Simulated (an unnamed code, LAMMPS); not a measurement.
# Settings and their price: glassy 61P2O5-28SrO-11Al2O3 (mol %) (97 atoms)

Density of this cell: 2.78 g/cm³. The cell holds 97 atoms: 22 P, 5 Sr, 4 Al and 66 O. Cell: a = 11.092 Å, b = 11.092 Å, c = 11.092 Å, α = 90.0°, β = 90.0°, γ = 90.0°. 97 atoms (22 P, 5 Sr, 4 Al, 66 O) placed at random at 2.77 g/cm³, melted at 4000 K for 10 ps at fixed volume with the Morse and Coulomb pair potential with partial charges (Pedone, Malavasi, Menziani, Cormack and Segre, J. Phys. Chem. B 110, 11780 (2006)). Quenched from 4000 K to 300 K at 500 K/ps and fixed volume, held 10 ps at zero pressure.

Geometry: as built.

Reference run: Kohn-Sham DFT, PBE, PAW (set soft_2), plane waves (unnamed code), cutoff 420 eV, Γ point, fixed occupations.

| Property | Result |
| --- | --- |
| r.m.s. force component | 1.627 eV/Å |
| pressure | 2.499 GPa |
| gap (highest filled to lowest empty level) | 0.9929 eV |
| SCF cycles | 11 |
| time | 59 s on 4 threads of AMD EPYC 7R43, shared host |

**Question.** The same geometry is run again with each of these changes. How far do the results move, and how long does each run take?
- own harder PAW set (930 eV)
- k-mesh 2×2×2
- cutoff 350 eV
- functional r2SCAN (500 eV)
- basis.ecutwfc = "450 eV"

Each row is set against the plane-wave reference (Kohn-Sham DFT, PBE, PAW (set soft_2), plane waves; r.m.s. force component 1.63 eV/Å). Energies are set beside the reference only for runs with its functional, potentials and electron count. The program adds a Pulay correction for the finite basis to its stress, so pressure follows the cutoff otherwise than in a code without one. Times are for 4 threads of AMD EPYC 7R43, shared host. The reference's time includes ELF and grids, which some other runs skip.

| run | Δ force, r.m.s. (meV/Å) | share of r.m.s. force (%) | Δ energy (meV/atom) | Δ pressure (GPa) | Δ gap (eV) | cycles | time | host memory (GiB) |
| --- | --- | --- | --- | --- | --- | --- | --- | --- |
| reference | - | - | - | - | - | 11 | 59 s | 1.8 |
| own harder PAW set (930 eV) | 7.6 | 0.467 | - | -0.0227 | -0.0076 | 14 | 2.7 min | 5.6 |
| k-mesh 2×2×2 | 3.65 | 0.224 | -0.404 | 0.0074 | 0.0052 | 11 | 6.2 min | 6.0 |
| cutoff 350 eV | 7.21 | 0.443 | 58.0 | -0.0932 | -0.008 | 11 | 28 s | 1.5 |
| functional r2SCAN (500 eV) | 246 | 15.1 | - | -5.13 | 0.652 | 11 | 65 s | 3.6 |
| basis.ecutwfc = "450 eV" | 0.887 | 0.0545 | -2.74 | 0.0096 | 7.0e-4 | 11 | 50 s | 1.9 |

Among the changes of functional, dispersion, potentials or spin set against this reference, functional r2SCAN (500 eV) moves the forces most, by 246 meV/Å r.m.s. (15 %). Among numerical settings the force difference runs from 0.89 meV/Å (basis.ecutwfc = "450 eV") to 7.2 meV/Å (cutoff 350 eV). 

[Hosts, paths, dates, database ids (printed as entryN), source tags and the programs' standing remarks are cut or masked in the printed files.]
